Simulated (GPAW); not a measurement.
**KTaO3: convergence and level of theory in optics**

Settings are changed, step by step, from a base run on KTaO3.

Program: GPAW 26.7.0. Level of theory: DFT, PBE, plane-wave PAW (GPAW data sets), scalar-relativistic, RPA, optical limit. Results are calculated unless marked as measured.

Report form: the programs' logs are mostly left out.

## (1) Starting point

Symmetry: Pm-3m, No. 221, cubic system. Conventional cell: a = 3.988 Å, b = 3.988 Å, c = 3.988 Å, α = 90.00°, β = 90.00°, γ = 90.00°. Ta has 6 O at 1.99 Å nearest. Nearest to K lie 12 O at 2.82 Å. O has 2 Ta at 1.99 Å and 4 K at 2.82 Å nearest. Farther neighbours and most contacts between anions are not listed.

## (2) Ground state

The self-consistent density comes first; it also tells whether there is a gap, which decides the occupations and the need for a Drude term.

This step: DFT, PBE, plane-wave PAW (GPAW data sets), scalar-relativistic, ground state (GPAW 26.7.0).

Contents of gs.py:

```python
from ase import Atoms
from ase.dft.bandgap import bandgap
from gpaw import GPAW, PW, FermiDirac

atoms = Atoms(['Ta', 'K', 'O', 'O', 'O'],
              cell=[[3.988300000000, 0.000000000000, 0.000000000000],
                    [0.000000000000, 3.988300000000, 0.000000000000],
                    [0.000000000000, 0.000000000000, 3.988300000000]],
              scaled_positions=[[0.000000000000, 0.000000000000, 0.000000000000],
                                [0.500000000000, 0.500000000000, 0.500000000000],
                                [0.000000000000, 0.000000000000, 0.500000000000],
                                [0.000000000000, 0.500000000000, 0.000000000000],
                                [0.500000000000, 0.000000000000, 0.000000000000]],
              pbc=[True, True, True])
atoms.calc = GPAW(mode=PW(500), xc='PBE', kpts={'size': (6, 6, 6), 'gamma': True},
                  occupations=FermiDirac(0.05), maxiter=150, txt='gs.txt')
print('energy (eV)', atoms.get_potential_energy())
print('Fermi level (eV)', atoms.calc.get_fermi_level())
print('valence electrons', atoms.calc.get_number_of_electrons())
print('gap (eV)', bandgap(atoms.calc, output=None)[0])
print('direct gap (eV)', bandgap(atoms.calc, direct=True, output=None)[0])
atoms.calc.write('gs.gpw')
```

Launch:

```bash
> OMP_NUM_THREADS=1 python gs.py
```

Run time: 16 s. Hardware: 1 thread of Arm Neoverse V2, shared host; peak memory 0.16 GiB.

Read-outs, printed or worked out from the files:

```
energy                 : -38.68 eV
Fermi energy           : 6.458 eV
gap on the k-mesh      : 2.180 eV
direct gap on the mesh : 2.802 eV
electrons              : 40
```

There is a gap, 2.18 eV on this mesh (points off the mesh can give less), so no carriers' term is needed.

## (3) Bands for the response

At the fixed density, many empty bands are solved on the mesh of the response, since the spectrum sums over them.

This step: DFT, PBE, plane-wave PAW (GPAW data sets), scalar-relativistic, bands at fixed density (GPAW 26.7.0).

Contents of nscf.py:

```python
from ase.dft.bandgap import bandgap
from gpaw import GPAW, FermiDirac

calc = GPAW('gs.gpw').fixed_density(kpts={'size': (8, 8, 8), 'gamma': True}, nbands=49, convergence={'bands': 43},
                                    occupations=FermiDirac(0.001), txt='nscf.txt')
print('gap (eV)', bandgap(calc, output=None)[0])
print('direct gap (eV)', bandgap(calc, direct=True, output=None)[0])
print('top band over the Fermi level (eV)', min(calc.get_eigenvalues(kpt=k)[42] for k in range(len(calc.get_ibz_k_points()))) - calc.get_fermi_level())
calc.write('full.gpw', mode='all')
```

Launch:

```bash
> OMP_NUM_THREADS=1 python nscf.py
```

The job ended after 50 s (1 thread; peak memory 0.21 GiB).

Read-outs, printed or worked out from the files:

| Property | Result |
| --- | --- |
| gap on the k-mesh | 2.176 eV |

## (4) Dielectric function, RPA

Transitions between filled and empty bands, summed over the zone, give the optical response, so mesh, band count and broadening shape it.

The induced potential is part of this response.

This step: DFT, PBE, plane-wave PAW (GPAW data sets), scalar-relativistic, RPA, optical limit (GPAW 26.7.0).

Contents of df.py:

```python
from gpaw.response.df import DielectricFunction

df = DielectricFunction('full.gpw', frequencies={'type': 'nonlinear', 'domega0': 0.03, 'omega2': 8},
                        ecut=60,
                        eta=0.1,
                        nbands=43,
                        txt='df.txt')
for direction in ['x']:
    df.get_dielectric_function(xc='RPA', direction=direction, filename=f'df_{direction}.csv')
```

Launch:

```bash
> OMP_NUM_THREADS=1 python df.py
```

The job ended after 11 s (1 thread; peak memory 0.42 GiB).

Read-outs, printed or worked out from the files:

```
electronic dielectric constant ε∞, mean over x, y and z (by symmetry where fewer were run) : 4.692
main peak of Im epsilon, first axis                                                        : 5.114 eV
```

The Im ε, E ∥ x has structure finer than the step of the table below, so its rows give means over 0.5 eV, whole bins alone (the curve runs from 0 to 21.9 eV). Peaks (eV: height): 3.94: 6.47, 5.12: 7.23, 5.97: 6.39, 8.21: 3.06, 9.22: 4.42, 10.38: 5.79.

Values under the direct gap are tails of Lorentzian lines. Table of Im ε, E ∥ x by photon energy; means over each step:

```csv
photon energy (eV),"Im ε, E ∥ x"
0.5,0.0119
1.0,0.0262
1.5,0.0469
2.0,0.0868
2.5,0.259
3.0,1.52
3.5,1.81
4.0,5.36
4.5,2.13
5.0,5.46
5.5,3.65
6.0,5.63
6.5,2.81
7.0,0.963
7.5,1.47
8.0,2.16
8.5,2.19
9.0,3.97
9.5,3.90
10.0,3.97
10.5,4.76
11.0,2.32
11.5,1.68
12.0,1.59
12.5,1.53
13.0,1.74
13.5,1.87
14.0,1.71
14.5,1.16
15.0,1.14
15.5,1.13
16.0,0.939
16.5,1.21
17.0,1.37
17.5,1.16
18.0,1.28
18.5,1.01
19.0,1.09
19.5,1.08
20.0,1.15
20.5,1.04
21.0,1.03
21.5,0.975
```

## (5) ALDA kernel

ALDA on top of RPA lets exchange and correlation respond too.

This step: DFT, PBE, plane-wave PAW (GPAW data sets), scalar-relativistic, linear-response TDDFT with the ALDA kernel, optical limit (GPAW 26.7.0).

Changes to df.py since step 4:

```diff
@@ -8,2 +8,2 @@
 for direction in ['x']:
-    df.get_dielectric_function(xc='RPA', direction=direction, filename=f'df_{direction}.csv')
+    df.get_dielectric_function(xc='ALDA', direction=direction, filename=f'df_{direction}.csv')
```

Launch:

```bash
> OMP_NUM_THREADS=1 python df.py
```

The job ended after 15 s (1 thread; peak memory 0.95 GiB).

Numbers from this step:

| Property | Result |
| --- | --- |
| electronic dielectric constant ε∞, mean over x, y and z (by symmetry where fewer were run) | 4.802 |
| main peak of Im epsilon, first axis | 5.107 eV |

The Im ε has structure finer than the step of the table below, so its rows give means over 0.5 eV, whole bins alone (the curve runs from 0 to 21.9 eV). Peaks (eV: height): base run 3.94: 6.47, 5.12: 7.23, 5.97: 6.39, 8.21: 3.06, 9.22: 4.42, 10.38: 5.79; ALDA kernel 3.94: 6.68, 5.12: 7.53, 5.97: 6.59, 8.21: 3.08, 10.38: 5.85.

The runs together. The Im ε by photon energy; means over each step:

```csv
photon energy (eV),base run,ALDA kernel
0.5,0.0119,0.0123
1.0,0.0262,0.0270
1.5,0.0469,0.0485
2.0,0.0868,0.0897
2.5,0.259,0.266
3.0,1.52,1.56
3.5,1.81,1.90
4.0,5.36,5.52
4.5,2.13,2.24
5.0,5.46,5.76
5.5,3.65,3.79
6.0,5.63,5.76
6.5,2.81,2.63
7.0,0.963,0.899
7.5,1.47,1.46
8.0,2.16,2.16
8.5,2.19,2.22
9.0,3.97,4.11
9.5,3.90,4.14
10.0,3.97,4.11
10.5,4.76,4.75
11.0,2.32,2.34
11.5,1.68,1.76
12.0,1.59,1.71
12.5,1.53,1.64
13.0,1.74,1.85
13.5,1.87,1.96
14.0,1.71,1.67
14.5,1.16,1.13
15.0,1.14,1.15
15.5,1.13,1.12
16.0,0.939,0.966
16.5,1.21,1.28
17.0,1.37,1.42
17.5,1.16,1.20
18.0,1.28,1.30
18.5,1.01,1.05
19.0,1.09,1.17
19.5,1.08,1.19
20.0,1.15,1.29
20.5,1.04,1.23
21.0,1.03,1.29
21.5,0.975,1.17
```

ε∞ goes from 4.69 to 4.80 and the main peak stays at 5.11 eV, at about the same cost with the bands' step included (this step alone took 15 s, against 11 s).

## (6) What came out

```
electronic dielectric constant ε∞, mean over x, y and z (by symmetry where fewer were run) (RPA) : 4.69
main peak of Im epsilon, first axis                                                              : 5.11 eV
```

**Reading.** ε∞ moves in “ALDA kernel” (+2 %). On the mesh the gap is 2.18 eV and the least direct gap 2.80 eV, so on this mesh the band edges lie at different points. In the base spectrum excitons and phonon-assisted transitions are missing; PBE gaps are as a rule too small, which pulls the onset down and ε∞ up. Spin-orbit coupling is left out although heavy atoms are present. The sum runs over mesh points, so small or evenly spaced maxima can still be ripples of the mesh. The curves end at 22 eV, about where the summed bands run out. In this version of GPAW the matrix elements of the optical limit are incomplete, which can lower ε − 1 by up to a tenth where first-row anions or d states rule, and shift it by more in d metals.

[Machine, clock and banner lines and Python warnings are left out of the logs.]

[Logs are printed without paths, hosts, clocks, repeated set-up lines and the standing remarks that a program may print on its own settings, such as how far it seeks lower states.]

[Hosts, paths, dates, database ids (printed as entryN), source tags and the programs' standing remarks are cut or masked in the printed files.]
